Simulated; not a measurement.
# Quasiparticle gap of Si2N2O (Sinoite), part 2 of 2

How far does one-shot GW move the LDA gap of Si2N2O (Sinoite)?

LDA, then G0W0 on it, plane waves, PAW. Known limits of the many-body steps: finite bands, screening cutoff and k mesh; no spin-orbit coupling in G0W0.

So far. Step 2 (Bands along the symmetry lines): Over mesh and path the gap is 4.942 eV, direct, at k = Γ.

In doubt: masses and optical values from hybrid runs of this build are listed as unsure (in some of the runs), which bears on the screening that GW takes from such a start.

### Step 3. One-shot GW

G0W0 replaces the xc potential by a self-energy built once from the orbitals of the start. Levels are corrected in the window of bands that the input names, at points of the mesh.

This step: G0W0 on LDA, plane waves, PAW; PAW set soft_1.

The input, input.yaml:

```yaml
crystal:
  lattice:
    - [4.4345, -2.7465, 0.0]
    - [4.4345, 2.7465, 0.0]
    - [0.0, 0.0, 4.849]
  atoms:
    - { symbol: Si, position: [0.0268637667, 0.3273850703, 0.2756089553] }
    - { symbol: Si, position: [0.9731362333, 0.6726149297, 0.7756089553] }
    - { symbol: Si, position: [0.6726149297, 0.9731362333, 0.2756089553] }
    - { symbol: Si, position: [0.3273850703, 0.0268637667, 0.7756089553] }
    - { symbol: "N", position: [0.0959594669, 0.3430010005, 0.6197741386] }
    - { symbol: "N", position: [0.9040405331, 0.6569989995, 0.1197741386] }
    - { symbol: "N", position: [0.6569989995, 0.9040405331, 0.6197741386] }
    - { symbol: "N", position: [0.3430010005, 0.0959594669, 0.1197741386] }
    - { symbol: O, position: [0.7922063002, 0.2077936998, 0.2252338121] }
    - { symbol: O, position: [0.2077936998, 0.7922063002, 0.7252338121] }
kpoints:
  mp_grid: { grid: [4, 4, 4] }
hamiltonian:
  xc: lda
  pseudopotentials: { kind: paw, paw: { folder: soft_1 }, xc_functional: pbe }
scf:
  occupations: { method: fixed }
gw:
  n_empty_bands: 647
  ecut_chi: 180.0
  qp_bands: [v3, c3]
  qp_kpoints: band_edges
  screening: { model: contour_deformation }
```

The run is started by

```sh
$ dft run input.yaml --threads 3 --pin off --max-ram 92160MiB --backend cuda --events-out ev --progress --plain --runs-dir out --devices 1 --max-vram 13GiB
```

Numbers of over 12 decimals in the logs are rounded to 6 here.

The program printed:

```text
GPUs: using 1 of 1 available (devices: 1).
[...]
GPU FFT provider: cuFFT
GPU libraries: cuBLAS 13.8.2, cuFFT 12.4.0, cuSOLVER 12.3.4
Crystal: 10 atoms, lattice volume = 118.115 Å³
Basis set: ecut = 420 eV, 2291 PW (Γ)
Bands: 34, of which v1, the nominal top of the filled ones, is band 24 counted from 1 (23 counted from 0)
Symmetry: 4 space group operations
[...]
k-points: 21 of 64 (time reversal used)
[...]
GPU buffer pool allocated for 46656 grid points (all kernels)
[...]
SCF iter   1: F=—  HF=-5061.958053 eV  |F-HF|=—  |Δ(HF+E_count)|=         —  Δρ=1.44e-1  dr2=2.65e1  ethr=3.10e-3  ⟨swp⟩=5.0  Hψ=3214  notcnv=0  defer=140
[...]
SCF iter   9: F=-5053.278206 eV  HF=-5053.278206 eV  |F-HF|=1.49e-10  |Δ(HF+E_count)|=   9.23e-8  Δρ=1.58e-6  dr2=3.60e-9  ethr=2.08e-10  ⟨swp⟩=12.0  Hψ=3265  notcnv=0
SCF 1 converged in 9 iterations: F = -5053.278206 eV  dr2 = 3.60e-9
[...]
NSCF: frozen V_eff on 21 k-points, pencils in batches of 32, up to order 136
the band table was solved once the SCF had ended and its energy, with any forces and stress, was formed, with the checks that follow a solve (3202 applications of the Hamiltonian). They found nothing against the state; the energy, forces and stress were not computed again (output.eigenvalues in the input reference)
[...]
NSCF: frozen V_eff on 21 k-points
G₀W₀ screening: q 1/21
[... further progress lines ...]
[...]
SCF converged after 9 iterations
Free energy (F): -5053.278206 eV
[...]
Internal energy: -5053.278206 eV  (E = F + TS)
E sigma→0 (E₀):  -5053.278206 eV
Fermi energy:    5.211648 eV
[...]
--- Band table (eV; the first three rows and the last of 21) ---
  k-point 0: bands = [... 20 lower, 3.4698, 4.1062, 4.3744, 5.2116, 10.1537, 11.5751, 11.6242, 12.3951, ... 6 higher]
  k-point 1: bands = [... 20 lower, 3.3815, 3.9820, 4.5920, 5.1563, 10.8350, 11.5646, 12.0077, 12.1024, ... 6 higher]
  k-point 2: bands = [... 20 lower, 3.7082, 3.7082, 4.9850, 4.9850, 10.9609, 10.9609, 11.5673, 11.5673, ... 6 higher]
  k-point 20: bands = [... 20 lower, 3.5841, 3.5841, 4.5599, 4.5599, 11.2031, 11.2031, 12.1146, 12.1146, ... 6 higher]
--- G₀W₀: contour deformation, 6 samples at zero and on the imaginary axis and 2 off it, 64 q-points, 647 empty bands' worth ---
  eigenvalues of the whole cell's RPA ε∞ on this k-mesh (on a slab, of 1 + 4πα/V) = 3.0339, 3.2769, 3.4117; static W/v taken at q = 0 is 0.308750
  bands read: the sum over 671 bands ends inside a degenerate multiplet in 7 slots, whose members it reads at an even weight; the widest, k=2: bands 671 to 672 (counted from 1) at 1/2 each
  gw.qp_kpoints: band_edges: 17 of 21 stored k-points solved, in 1 pass; an edge of the gap read off the rows below is read off those points alone
    valence top: of the k-points left out ik 7 came nearest to being solved in a further pass, in band 24 (counted from 1, as in the quasiparticle table): it holds the edge there only if its correction is more favourable than any solved in that band by at least 0.524 eV; those differ by 0.095 eV
    conduction bottom: of the k-points left out ik 13 came nearest to being solved in a further pass, in band 25 (counted from 1, as in the quasiparticle table): it holds the edge there only if its correction is more favourable than any solved in that band by at least 1.350 eV; those differ by 0.417 eV
    ik  band        ε_KS         Σx   Σc(E_QP)       V_xc       Z   E_QP_lin       E_QP  E_QP is
     0    22      4.1062   -21.1553     3.1232   -16.7947  0.7893     2.8542     2.8688  root
     0    23      4.3744   -21.5704     3.0829   -17.2841  0.7917     3.1580     3.1712  root
     0    24      5.2116   -22.2543     3.0477   -18.0655  0.7926     4.0598     4.0706  root
     0    25     10.1537    -7.4810    -3.8998   -12.3480  0.8423    11.1267    11.1209  root
     0    26     11.5751    -6.1067    -4.3643   -11.7095  0.8389    12.8244    12.8136  root
     0    27     11.6242    -9.2670    -4.5223   -15.1992  0.8264    13.0481    13.0340  root
     1    22      3.9820   -21.2499     3.1400   -16.8742  0.7897     2.7318     2.7463  root
     1    23      4.5920   -21.9408     3.1033   -17.6515  0.7915     3.3934     3.4060  root
     1    24      5.1563   -22.5521     3.1285   -18.2735  0.7915     3.9950     4.0062  root
     1    25     10.8350    -7.5964    -3.9453   -12.5725  0.8395    11.8726    11.8658  root
     1    26     11.5646    -8.6249    -4.4448   -14.4395  0.8295    12.9476    12.9344  root
     1    27     12.0077    -8.2408    -4.7092   -14.3401  0.8266    13.4124    13.3978  root
     2    22      3.7082   -21.4557     3.1953   -17.0157  0.7900     2.4487     2.4635  root
     2    23      4.9850   -22.5678     3.1459   -18.2636  0.7911     3.8152     3.8267  root
     2    24      4.9850   -22.5678     3.1459   -18.2636  0.7911     3.8152     3.8267  root
     2    25     10.9609    -8.0023    -4.5422   -13.8624  0.8337    12.2906    12.2788  root
     2    26     10.9609    -8.0023    -4.5422   -13.8624  0.8337    12.2906    12.2788  root
     2    27     11.5673    -8.7056    -4.4756   -14.5598  0.8298    12.9595    12.9459  root
     3    22      4.1177   -21.4187     3.1586   -17.0221  0.7891     2.8653     2.8798  root
     3    23      4.3243   -22.0873     3.2440   -17.6153  0.7901     3.0823     3.0963  root
     3    24      5.0270   -22.1811     3.0691   -17.9576  0.7924     3.8613     3.8726  root
     3    25     10.8894    -7.5036    -3.9423   -12.4711  0.8392    11.9213    11.9145  root
     3    26     11.5109    -6.8842    -4.4461   -12.6223  0.8362    12.8146    12.8028  root
     3    27     12.0369    -7.8557    -4.4780   -13.7020  0.8291    13.4191    13.4052  root
     4    22      4.0008   -21.2792     3.1513   -16.8879  0.7893     2.7462     2.7609  root
     4    23      4.4637   -22.3904     3.2560   -17.9220  0.7902     3.2380     3.2513  root
     4    24      4.9588   -22.4012     3.1399   -18.0956  0.7914     3.7814     3.7931  root
     4    25     11.3469    -7.3105    -4.0458   -12.4693  0.8383    12.4683    12.4599  root
     4    26     11.5321    -8.0437    -4.5068   -13.8793  0.8317    12.8736    12.8610  root
     4    27     11.5980    -7.7785    -4.4756   -13.5649  0.8318    12.9211    12.9088  root
     5    22      3.6810   -21.4581     3.2326   -16.9697  0.7890     2.4098     2.4252  root
     5    23      4.7621   -22.5980     3.2210   -18.1936  0.7904     3.5664     3.5788  root
     5    24      4.7621   -22.5980     3.2210   -18.1936  0.7904     3.5664     3.5788  root
     5    25     11.3359    -8.0171    -4.5828   -13.9384  0.8319    12.6871    12.6745  root
     5    26     11.3359    -8.0171    -4.5828   -13.9384  0.8319    12.6871    12.6745  root
     5    27     11.6803    -7.4118    -4.3605   -13.0632  0.8353    12.9829    12.9712  root
     6    22      3.8682   -22.2066     3.3377   -17.6207  0.7886     2.6052     2.6201  root
     6    23      4.4794   -21.8924     3.1738   -17.5032  0.7906     3.2506     3.2640  root
     6    24      4.7683   -22.2025     3.1557   -17.8604  0.7907     3.5695     3.5819  root
     6    25     11.9060    -6.8670    -4.3958   -12.5400  0.8345    13.1951    13.1832  root
[...]
19    22      4.0801   -22.2490     3.3554   -17.6403  0.7886     2.8118     2.8267  root
    19    23      4.6471   -21.6356     2.9737   -17.4981  0.7925     3.4716     3.4834  root
    19    24      4.6991   -21.3761     2.9625   -17.2410  0.7914     3.5145     3.5266  root
    19    25     11.7801    -8.2217    -4.6832   -14.2891  0.8301    13.1783    13.1644  root
    19    26     11.8018    -6.7867    -4.3264   -12.3292  0.8356    13.0284    13.0179  root
    19    27     11.9709    -7.0036    -4.5684   -12.8575  0.8332    13.2686    13.2564  root
    20    22      3.5841   -23.1595     3.6673   -18.1923  0.7844     2.2670     2.2841  root
    20    23      4.5599   -21.3700     2.9894   -17.1972  0.7914     3.3640     3.3765  root
    20    24      4.5599   -21.3700     2.9894   -17.1972  0.7914     3.3640     3.3765  root
    20    25     11.2031    -8.2157    -4.4651   -14.0125  0.8325    12.5468    12.5347  root
    20    26     11.2031    -8.2157    -4.4651   -14.0125  0.8325    12.5468    12.5347  root
    20    27     12.1146    -7.5030    -4.6475   -13.5129  0.8309    13.4910    13.4770  root
```

It took 1.9 min on 1 × NVIDIA H100 80GB HBM3 (shared by 6 runs) with 3 threads of AMD EPYC 7R13 (Zen 3), shared host; peak memory 3.1 GiB.

This step gave:

* bands summed: 671
* RPA ε∞ on this mesh (eigenvalues): 3.034, 3.277, 3.412
* plane waves in the screening matrix: 645
* q-points in the mesh: 64
* G0W0 gap over the corrected points: 7.050 eV
* k of the valence top: 0, 0, 0
* k of the conduction bottom: 0, 0, 0
* starting gap on the mesh: 4.942 eV
* Z at the valence top: 0.7926
* Z at the conduction bottom: 0.8423
* least direct G0W0 gap over the corrected points: 7.050 eV

Over 17 of 21 irreducible mesh points the G0W0 gap is 7.050 eV, direct, at k = Γ. The LDA gap of this run on the mesh is 4.942 eV. The two states that bound the G0W0 gap lie that far apart at the start, so the correction of the gap is 7.050 − 4.942 = +2.108 eV. The start of this run differs from the step before in mesh (6×6×6 and 4×4×4).

Labels follow the order of the start: v1 is the top filled band, c1 the lowest empty one; levels that stay degenerate share a row, the window can cut a multiplet, doubted levels are not marked in this list, bands outside the window were not corrected, and the list may be a part of the corrected levels. The levels before and after the correction (eV, zero at the valence-band top of each column):

```csv
,conduction bottom,valence top
Kohn-Sham,4.94,0.00
G0W0,7.05,0.00
```

```csv
,level,occupation,energy (eV)
Kohn-Sham,Γ v3,2,-1.105
Kohn-Sham,Γ v2,2,-0.837
Kohn-Sham,Γ v1,2,0.000
Kohn-Sham,Γ c1,0,4.942
Kohn-Sham,Γ c2,0,6.363
Kohn-Sham,Γ c3,0,6.413
G0W0,Γ v3,2,-1.202
G0W0,Γ v2,2,-0.899
G0W0,Γ v1,2,0.000
G0W0,Γ c1,0,7.050
G0W0,Γ c2,0,8.743
G0W0,Γ c3,0,8.963
```

The parts of the quasiparticle energy for the two states that bound the G0W0 gap, in eV on the run's own scale (QP = start + Σx + Σc − Vxc, with Σc at the quasiparticle energy):

```csv
edge,k,band,start,Σx,Σc,Vxc,Z,QP
valence top,Γ,24,5.212,−22.254,3.048,−18.066,0.793,4.071
conduction bottom,Γ,25,10.154,−7.481,−3.900,−12.348,0.842,11.121
```

### Step 4. Side by side

Each gap is the least one over the points named; times are wall times on shared hosts, not benchmarks. A G0W0 time includes the run's own self-consistent start. Rows marked * are further runs, not shown as steps, whose inputs differ from the G0W0 step on the same start in the columns given; solver thresholds can differ too.

```csv
level,mesh,"files, cutoff","bands summed, screening",points,gap (eV),valence top,conduction bottom,least direct gap (eV),time
LDA,6×6×6,"soft_1 PAW, 420 eV",-,mesh and path,4.942,Γ,Γ,4.942,10 s
G0W0@LDA*,4×4×4,"soft_1 PAW, 420 eV","130, 54 eV",17 of 21 irreducible mesh points,6.601,Γ,Γ,6.601,17 s
G0W0@LDA*,4×4×4,"soft_1 PAW, 420 eV","325, 108 eV",17 of 21 irreducible mesh points,6.892,Γ,Γ,6.892,50 s
G0W0@LDA,4×4×4,"soft_1 PAW, 420 eV","671, 180 eV",17 of 21 irreducible mesh points,7.050,Γ,Γ,7.050,1.9 min
G0W0@LDA*,2×2×2,"soft_1 PAW, 420 eV","325, 108 eV",all 6 irreducible mesh points,6.908,Γ,Γ,6.908,15 s
G0W0@LDA*,4×4×4,"soft_1 PAW, 420 eV","325, 108 eV, plasmon pole",17 of 21 irreducible mesh points,6.858,Γ,Γ,6.858,47 s
```

### Step 5. Summary of results

```yaml
lda_gap_over_mesh_and_path: 4.942 eV, direct, at k = Γ
g0w0_lda_gap_over_17_of_21_irreducible_mesh_points: 7.050 eV, direct, at k = Γ
gw_settings: 4×4×4 mesh, 647 empty bands, screening to 180 eV, PAW set soft_1 files
known_limits: finite bands, screening cutoff and k mesh; no spin-orbit coupling in G0W0
```

What this shows: Over 17 of 21 irreducible mesh points the G0W0 gap is 7.050 eV, direct, at k = Γ. The LDA gap of this run on the mesh is 4.942 eV. The two states that bound the G0W0 gap lie that far apart at the start, so the correction of the gap is 7.050 − 4.942 = +2.108 eV. The valence state moves by 4.071 − 5.212 = −1.141 eV and the conduction state by 11.121 − 10.154 = +0.967 eV, on the run's own scale; with 130 bands the edge states move by −0.458 and +1.200 eV, so the split between the edges depends on the bands and cutoff. Both edges that LDA shows over mesh and path lie at k points where levels were corrected. Levels at other points were not corrected, so a lower G0W0 gap elsewhere in the zone is not ruled out. From 130 bands and 54 eV to 671 bands and 180 eV the gap moves by 7.050 − 6.601 = +0.449 eV (rung by rung 6.601, 6.892, 7.050 eV); bands and screening cutoff rise together, so their parts are not told apart. A line in one over the bands through the two highest rungs gives 7.050 + (7.050 − 6.892) × 325 / (671 − 325) = 7.198 eV, and through the pair below 6.892 + (6.892 − 6.601) × 130 / (325 − 130) = 7.086 eV. The two differ by 0.112 eV, not under the 0.030 eV asked, so the law does not hold well over these rungs and the limit is not known. With the 2×2×2 mesh in place of the 4×4×4 mesh and all else as in the G0W0@LDA row with 325 bands, the gap differs by 6.908 − 6.892 = +0.016 eV, and that of the start by 4.939 − 4.942 = −0.003 eV. With the plasmon pole model in place of the contour deformation model and all else as in the G0W0@LDA row with 325 bands, the gap differs by 6.858 − 6.892 = −0.034 eV. G0W0 on other starts in this series, not shown as steps and not all at these settings: 7.605 eV on HSE06 (4×4×4, soft_1 PAW, 325 bands, 108 eV) and 7.805 eV on PBE0 (4×4×4, soft_1 PAW, 325 bands, 108 eV). The G0W0 runs are scalar-relativistic. G0W0@LDA runs of this series with other atomic data on the same mesh, not shown as steps, give 6.905 eV (hard PAW, 930 eV, 325 bands, screening to 108 eV; the table's row with the same empty bands and screening cutoff has 6.892 eV); where bands and cutoffs differ too, the part of the files is not isolated.

[Paths, hosts, dates, memory and timing lines, banners, echoed tables and standing remarks are left out of the program output.]

[Logs are printed without paths, hosts, clocks, repeated set-up lines and the standing remarks that a program may print on its own settings, such as how far it seeks lower states.]

[Runs of the session that timed out or met a known fault of the program may be left out.]

[Cells called generated may have been cut or substituted from an entry of the Crystallography Open Database or the Materials Project.]

[Hosts, paths, dates, database ids (printed as entryN), source tags and the programs' standing remarks are cut or masked in the printed files.]

[Where an RPA ε∞ is given, it is that of the G0W0 mesh and is not shown converged in it. Names of k-points follow the symmetry that the program found, which can be lower than the space group named. Band edges on a path are those of the sampled points; other points can move an edge, and change direct to indirect where valleys lie close.]

[Hybrid gaps are those of their k-mesh and are not shown converged in it.]
